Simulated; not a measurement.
**Optical spectrum of Ga2TeS (model structure), level by level**

Aim: to see which settings the spectrum of Ga2TeS (model structure) depends on, and what each costs. The structure is a model built here, which may or may not match a known phase.

Main program and level: unnamed code; DFT, PBE, plane-wave PAW, default files, scalar-relativistic, independent-particle optical response without local fields.

In doubt: masses and optical values from hybrid runs of this build are listed as unsure, which bears on optical spectra.

**1. Set-up**

The cell holds 4 atoms: 1 Te, 2 Ga and 1 S. Its edges and angles: a = 3.856 Å, b = 3.856 Å, c = 33.552 Å, α = 90.0°, β = 90.0°, γ = 120.0°. All Se replaced by Te in a single layer of Ga2SeS. Vacuum lies along c. The height across the vacuum is the one that the program set for its solve, not the one typed.

**2. Relaxation**

The structure was built or cut out here, so it is relaxed before any spectrum is computed.

This step: DFT, PBE, plane-wave PAW, default files, scalar-relativistic, relaxation.

input.yaml

```yaml
crystal:
  lattice:
    - [3.85593787, 0.0, 0.0]
    - [-1.92796893, 3.33934015, 0.0]
    - [0.0, 0.0, 20.71316188]
  atoms:
    - { symbol: Te, position: [0.0, 0.0, 0.38229798] }
    - { symbol: Ga, position: [0.66666667, 0.33333333, 0.56615765] }
    - { symbol: Ga, position: [0.66666667, 0.33333333, 0.4426425] }
    - { symbol: S, position: [0.0, 0.0, 0.61770202] }
  periodic: [true, true, false]
kpoints:
  mp_grid: { grid: [8, 8, 1] }
scf:
  occupations: { method: fermi_dirac, width: 0.05 }
hamiltonian:
  xc: pbe
  pseudopotentials: { kind: paw }
output:
  forces: true
  stress: true
relax:
  f_tol: 0.02
  max_steps: 50
  cell: {}
```

The run is started by

```sh
> dft run input.yaml --threads 4 --pin off --max-ram 8192MiB --backend cpu --events-out ev --progress --plain --runs-dir out
```

Numbers of over 12 decimals in the logs are rounded to 6 here.

Output:

```text
[...]
cell:  # Å, volume = 441.4492 Å³
    - [3.897771, -2.9180697961451915e-9, 0]
    - [-1.948885, 3.375569, 0]
    - [0, 0, 33.551924]
  atoms:
    - { symbol: Te, position: [-9.059752238378613e-18, -1.8503717008320295e-17, 0.235414] }
    - { symbol: Ga, position: [0.666667, 0.333333, 0.349939] }
    - { symbol: Ga, position: [0.666667, 0.333333, 0.276340] }
    - { symbol: S, position: [-8.31714608139407e-18, -1.8503717008962262e-17, 0.378433] }
[key lines of the parts left out:]
SCF converged after 9 iterations
Free energy (F): -15449.815815 eV
Fermi energy:    -4.734459 eV
P = ½ c Tr σ = -0.0150 N/m
```

Elapsed: 5.4 s, on 4 threads of AMD EPYC 9R45, shared host; peak memory 0.8 GiB; 20 s of CPU time.

With the open boundary the program solves in a cell lengthened to 33.6 Å along the normal; volumes below are of that cell.

The steps of the relaxation:

```csv
step,energy less that of the first step (eV),largest force component (eV/Å),volume (Å³)
1,0.0000,1.6244,432.02
2,-0.0898,0.8987,439.87
3,-0.1378,0.0747,442.57
4,-0.1384,0.0059,441.45
5*,-0.1388,0.0059,441.45
```

Relaxation steps marked * repeat the geometry before them on a plane-wave basis chosen anew for their cell, so energy and pressure can jump there.

Forces are held to the 6 operations that the run works with; a distortion that breaks them can't arise in this run.

```csv
cell as run,before,after,change
a (Å),3.856,3.898,+1.1 %
b (Å),3.856,3.898,+1.1 %
```

The atoms that moved most (Å, along periodic axes as changes of fractional coordinates times the final cell, across vacuum about the mean position):

```csv
atom,dx,dy,dz,length
Ga3,0.000,0.000,0.103,0.103
S4,0.000,0.000,-0.097,0.097
Te1,0.000,0.000,-0.020,0.020
Ga2,0.000,0.000,0.014,0.014
```

Final coordinates:

```xyz
4
Lattice="3.8978 0.0000 0.0000 -1.9489 3.3756 0.0000 0.0000 0.0000 33.5519" Properties=species:S:1:pos:R:3
Te    0.0000    0.0000    7.8986
Ga    1.9489    1.1252   11.7411
Ga    1.9489    1.1252    9.2717
S     0.0000    0.0000   12.6972
```

The relaxation ends with a largest force component of 0.0059 eV/Å.

**3. Spectrum**

The spectrum is a sum over vertical transitions between filled and empty bands at the fixed density, so many empty bands are needed.

This step: DFT, PBE, plane-wave PAW, default files, scalar-relativistic, independent-particle optical response without local fields.

input.yaml

```yaml
crystal:
  lattice:
    - [3.8977709551, -2.9e-09, 0.0]
    - [-1.948885475, 3.3755686667, 0.0]
    - [0.0, 0.0, 33.5519239755]
  atoms:
    - { symbol: Te, position: [0.0, 0.0, 0.2354137336] }
    - { symbol: Ga, position: [0.6666666667, 0.3333333333, 0.3499386718] }
    - { symbol: Ga, position: [0.6666666667, 0.3333333333, 0.2763398136] }
    - { symbol: S, position: [0.0, 0.0, 0.3784334656] }
  periodic: [true, true, false]
kpoints:
  mp_grid: { grid: [8, 8, 1] }
scf:
  occupations: { method: fixed }
hamiltonian:
  xc: pbe
  pseudopotentials: { kind: paw }
output:
  optics:
    e_range: [0, 12]
    de: 0.05
    sigma: 0.1
    nscf_kmesh: { grid: [15, 15, 1] }
    bands: { spectra_wanted_up_to: 12 }
```

Output:

```text
[...]
Crystal: 4 atoms, lattice volume = 441.449 Å³
Basis set: ecut = 420 eV, 8729 PW (Γ)
Bands: 29, of which v1, the nominal top of the filled ones, is band 24 counted from 1 (23 counted from 0)
[...]
k-points: 10 of 64 (time reversal used)
[...]
SCF 1 converged in 14 iterations: F = -15449.815830 eV  dr2 = 3.21e-12
[...]
SCF converged after 14 iterations
Free energy (F): -15449.815830 eV
[...]
Fermi energy:    -5.209234 eV
[...]
(head of the table of spectra)
# eps_inf(xx yy zz) = 3.116008 3.116008 2.738821
# eps_inf_bands = all
# eps_inf_summed_bands(xx yy zz) = 3.095738 3.095738 2.718422
# eps_inf_completed(xx yy zz) = 3.116008 3.116008 2.738821
# k_sum = mesh_cells
# eps2_relative_error = 0.0004
# eps_inf_relative_error = 0.0039
# f_sum_n_eff(xx yy zz) = 19.771195 19.771195 19.723531 of n_electrons = 48.000000
# f_sum_n_eff_momentum_only(xx yy zz) = 18.563927 18.563927 18.445081
# n_bands = 79
# n_bands_set_by = photon_energy
# valid_up_to_ev = 18.292600
# evaluated_top_ev = 55.900000
# all_electron_strengths = true
# band_completion = completed
# lanczos_steps = 7
# wanted_up_to_ev = 12.000000
# change_inside_cells = 0.0001 (estimated)
```

Wall time 29 s (4 threads); peak memory 1.6 GiB.

This step gave:

```
static polarisability along x                         : 5.650 Å
onset (0.5 % absorbance, or the direct gap if higher) : 2.385 eV
strongest absorbance peak                             : 3.427 eV
peak absorbance                                       : 27.41 %
least direct gap on the mesh                          : 0.9150 eV
bands summed                                          : 79
spectra valid up to                                   : 18.29 eV
program's estimate of the k-sum error in Im epsilon   : 0.04 %
electrons in the f-sum                                : 19.77
```

The absorbance of the free sheet, E ∥ x or y has structure finer than the step of the table below, so its rows give means over 0.25 eV, whole bins alone (the curve runs from 0 to 12 eV). Peaks (eV: height): 3.450: 27.3, 4.400: 25.1, 5.650: 21.0.

Table of absorbance of the free sheet, E ∥ x or y by photon energy; means over each step:

photon energy (eV), absorbance of the free sheet, E ∥ x or y (%) and a bar:
```
     0.50        0.0 
     0.75        0.0 
     1.00        0.3 
     1.25        0.3 
     1.50        0.2 
     1.75        0.4 
     2.00        0.5 #
     2.25        0.4 #
     2.50        1.3 ##
     2.75        4.2 #####
     3.00        7.9 ##########
     3.25       18.5 ######################
     3.50       24.9 ##############################
     3.75       18.7 #######################
     4.00       18.0 ######################
     4.25       21.5 ##########################
     4.50       23.5 ############################
     4.75       19.3 #######################
     5.00       19.3 #######################
     5.25       17.6 #####################
     5.50       18.1 ######################
     5.75       19.3 #######################
     6.00       15.2 ##################
     6.25       13.6 ################
     6.50       13.9 #################
     6.75       13.3 ################
     7.00       12.1 ###############
     7.25       12.0 ##############
     7.50        9.9 ############
     7.75        8.3 ##########
     8.00        8.7 ##########
     8.25        8.1 ##########
     8.50        7.0 ########
     8.75        6.9 ########
     9.00        7.9 ##########
     9.25        7.5 #########
     9.50        6.7 ########
     9.75        5.5 #######
    10.00        4.9 ######
    10.25        4.3 #####
    10.50        4.8 ######
    10.75        4.3 #####
    11.00        4.2 #####
    11.25        3.9 #####
    11.50        3.3 ####
    11.75        3.1 ####
```

**4. Scissors of 1 eV**

The gap is opened by hand; the transitions move up and the static response falls.

Changes to input.yaml since step 3:

```diff
@@ -23,2 +23,3 @@
     sigma: 0.1
+    scissors: 1.0
     nscf_kmesh: { grid: [15, 15, 1] }
```

Output:

```text
[...]
Crystal: 4 atoms, lattice volume = 441.449 Å³
Basis set: ecut = 420 eV, 8729 PW (Γ)
Bands: 29, of which v1, the nominal top of the filled ones, is band 24 counted from 1 (23 counted from 0)
[...]
k-points: 10 of 64 (time reversal used)
[...]
SCF 1 converged in 14 iterations: F = -15449.815830 eV  dr2 = 3.21e-12
[...]
SCF converged after 14 iterations
Free energy (F): -15449.815830 eV
[...]
Fermi energy:    -5.209234 eV
[...]
(head of the table of spectra)
# eps_inf(xx yy zz) = 2.702199 2.702199 2.411086
# eps_inf_bands = all
# eps_inf_summed_bands(xx yy zz) = 2.680716 2.680716 2.389248
# eps_inf_completed(xx yy zz) = 2.702199 2.702199 2.411086
# k_sum = mesh_cells
# eps2_relative_error = 0.0004
# eps_inf_relative_error = 0.0040
# f_sum_n_eff(xx yy zz) = 19.279748 19.279748 19.220331 of n_electrons = 48.000000
# f_sum_n_eff_momentum_only(xx yy zz) = 18.277817 18.277817 18.099525
# n_bands = 71
# n_bands_set_by = photon_energy
# valid_up_to_ev = 17.925771
# evaluated_top_ev = 56.100000
# all_electron_strengths = true
# band_completion = completed
# lanczos_steps = 7
# wanted_up_to_ev = 12.000000
# change_inside_cells = 0.0002 (estimated)
```

Wall time 26 s (4 threads); peak memory 1.5 GiB.

Read-outs, printed or worked out from the files:

| Item | Value |
| --- | --- |
| static polarisability along x | 4.545 Å |
| onset (0.5 % absorbance, or the direct gap if higher) | 1.915 eV |
| strongest absorbance peak | 4.427 eV |
| peak absorbance | 32.18 % |
| least direct gap on the mesh | 1.915 eV |
| bands summed | 71 |
| spectra valid up to | 17.93 eV |
| electrons in the f-sum | 19.28 |

The absorbance of the free sheet has structure finer than the step of the table below, so its rows give means over 0.5 eV, whole bins alone (the curve runs from 0 to 12 eV). Peaks (eV: height): base run 3.45: 27.3, 4.40: 25.1, 5.65: 21.0; scissors of 1 eV 4.45: 32.0, 5.40: 28.8, 6.65: 23.7.

The runs together. The absorbance of the free sheet by photon energy; means over each step:

```
photon energy (eV)  base run (%)  scissors of 1 eV (%)
               0.5        2.9e-4                     0
               1.0         0.267                     0
               1.5         0.248                6.7e-4
               2.0         0.460                 0.520
               2.5          1.51                 0.411
               3.0          8.76                 0.689
               3.5          23.1                  2.07
               4.0          18.5                  11.1
               4.5          22.5                  27.5
               5.0          18.9                  21.9
               5.5          18.4                  26.0
               6.0          15.7                  21.8
               6.5          13.6                  20.9
               7.0          12.3                  17.8
               7.5          9.98                  15.3
               8.0          8.59                  13.7
               8.5          7.10                  11.1
               9.0          7.71                  9.54
               9.5          6.47                  7.86
              10.0          4.93                  8.48
              10.5          4.49                  7.10
              11.0          4.20                  5.39
              11.5          3.36                  4.90
```

The static polarisability goes from 5.65 to 4.54 Å, the least direct gap goes from 0.915 to 1.92 eV, the onset goes from 2.39 to 1.92 eV and the strongest peak goes from 3.43 to 4.43 eV, at about the same cost.

**5. Hybrid HSE06**

A hybrid functional mixes in exact exchange, which opens the gap towards quasiparticle values at a higher cost.

This step: DFT, HSE06, plane-wave PAW, default files, scalar-relativistic, independent-particle optical response without local fields.

Changes to input.yaml since step 4:

```diff
@@ -12,7 +12,8 @@
 kpoints:
-  mp_grid: { grid: [8, 8, 1] }
+  mp_grid: { grid: [5, 5, 1] }
 scf:
   occupations: { method: fixed }
+  n_extra_bands: 18
 hamiltonian:
-  xc: pbe
+  xc: hse06
   pseudopotentials: { kind: paw }
@@ -22,5 +23,4 @@
     de: 0.05
-    sigma: 0.1
-    scissors: 1.0
-    nscf_kmesh: { grid: [15, 15, 1] }
-    bands: { spectra_wanted_up_to: 12 }
+    sigma: 0.15
+    nscf_kmesh: { grid: [9, 9, 1] }
+    bands: scf
```

Output:

```text
[...]
Crystal: 4 atoms, lattice volume = 441.449 Å³
Basis set: ecut = 420 eV, 8729 PW (Γ)
Bands: 42, of which v1, the nominal top of the filled ones, is band 24 counted from 1 (23 counted from 0)
[...]
k-points: 5 of 25 (time reversal used)
[...]
SCF 4 converged in 4 iterations: F = -15455.815021 eV  dr2 = 9.20e-12
[...]
Free energy (F): -15455.815021 eV
[...]
Fermi energy:    -5.665756 eV
[...]
(head of the table of spectra)
# eps_inf(xx yy zz) = 2.552556 2.552556 2.257805
# eps_inf_bands = summed_by_request
# eps_inf_summed_bands(xx yy zz) = 2.552556 2.552556 2.257805
# k_sum = mesh_points (a hybrid's exchange is known at the k-points alone)
# f_sum_n_eff(xx yy zz) = 18.652707 18.652707 17.679585 of n_electrons = 48.000000
# f_sum_n_eff_momentum_only(xx yy zz) = 14.131762 14.131762 13.300449
# n_bands = 42
# valid_up_to_ev = 7.046370
# loss_band_truncation_warned_of = loss_summed_bands_xx loss_summed_bands_yy loss_summed_bands_zz
# evaluated_top_ev = 50.550000
# all_electron_strengths = true
```

Elapsed: 9.1 min, on 4 threads; peak memory 4.9 GiB.

Numbers from this step:

| Quantity | Value |
| --- | --- |
| static polarisability along x | 4.145 Å |
| least direct gap on the mesh | 1.638 eV |
| bands summed | 42 |
| spectra valid up to | 7.046 eV |
| electrons in the f-sum | 18.65 |

The sum runs over mesh points 0.21 Å⁻¹ apart with no interpolation, so peaks are partly noise of the mesh and static values carry its error.

The runs together. Table of absorbance of the free sheet by photon energy; read off at these points:

```csv
photon energy (eV),base run (%),hybrid HSE06 (%)
0.500,0,0
0.750,0.00460,0
1.000,0.417,0
1.250,0.272,5.3e-4
1.500,0.192,0.223
1.750,0.414,0.350
2.000,0.476,0.00211
2.250,0.430,0.0464
2.500,1.14,0.630
2.750,4.13,0.366
3.000,7.69,0.112
3.250,18.6,0.849
3.450,27.3,3.69
3.500,25.9,4.45
3.750,19.0,10.0
4.000,18.2,18.4
4.200,20.0,28.1
4.250,21.2,26.9
4.400,25.1,15.8
4.500,23.9,14.1
4.750,19.0,14.6
5.000,19.6,14.8
5.250,17.6,23.1
5.400,16.3,26.7
5.500,17.6,25.8
5.650,21.0,24.0
5.750,19.4,22.7
6.000,14.8,22.6
6.250,13.8,18.8
6.500,14.4,23.4
6.550,15.0,21.5
6.750,13.2,15.7
7.000,12.1,12.1
7.250,12.3,-
7.500,9.88,-
7.750,8.33,-
8.000,8.60,-
8.250,8.12,-
8.500,6.93,-
8.750,6.76,-
9.000,7.81,-
9.250,7.33,-
9.500,7.16,-
9.750,5.43,-
10.000,4.87,-
10.250,4.26,-
10.500,5.10,-
10.750,4.22,-
11.000,4.18,-
11.250,4.00,-
11.500,3.21,-
11.750,3.05,-
12.000,2.95,-
```

The static polarisability goes from 5.65 to 4.15 Å and the least direct gap goes from 0.915 to 1.64 eV, at 19 times the base run's time. The lines are 0.15 eV wide here and 0.1 eV there, which moves peaks by itself. Part of this change is the error of a sum at mesh points without interpolation, not the method.

**6. Runs side by side**

Times are for 4 threads of AMD EPYC 9R45, shared host. The runs compared:

```
no.                             run  least direct gap on the mesh (eV)  static polarisability along x (Å)     time  memory (GiB)
  1                        spectrum                             0.9150                              5.650     29 s           1.6
  2                scissors of 1 eV                              1.915                              4.545     26 s           1.5
  3  hybrid HSE06 (k not converged)                              1.638                              4.145  9.1 min           4.9
```

**7. Results**

* static polarisability along x: 5.65 Å
* onset (0.5 % absorbance, or the direct gap if higher): 2.39 eV
* strongest absorbance peak: 3.43 eV
* peak absorbance: 27.4 %

In words: The static polarisability moves most in “hybrid HSE06” (-27 %, partly through the sum over k) and “scissors of 1 eV” (-20 %). The absorbance passes 0.5 % only at 2.39 eV, 1.47 eV above the least direct gap: the lowest transitions are weak or forbidden for this polarisation, or few states take part. Across the runs of step 6 the least direct gap on the mesh runs from 0.915 eV (spectrum) to 1.92 eV (scissors of 1 eV), while the wall time spans a factor of 21. Excitons and phonon-assisted transitions are missing, and so are local fields; PBE gaps are as a rule too small, which pulls the onset down and the polarisability up. In the base run ε includes the program's bounded estimate of what the bands above those summed add. Spin-orbit coupling is left out although heavy atoms are present. In the base run the cell is 33.6 Å high, and the in-plane polarisability is (ε − 1) times that height over 4π; a run in another cell uses its own height.

[Logs are printed without paths, hosts, clocks, repeated set-up lines and the standing remarks that a program may print on its own settings, such as how far it seeks lower states.]

[Hosts, paths, dates, database ids (printed as entryN), source tags and the programs' standing remarks are cut or masked in the printed files.]
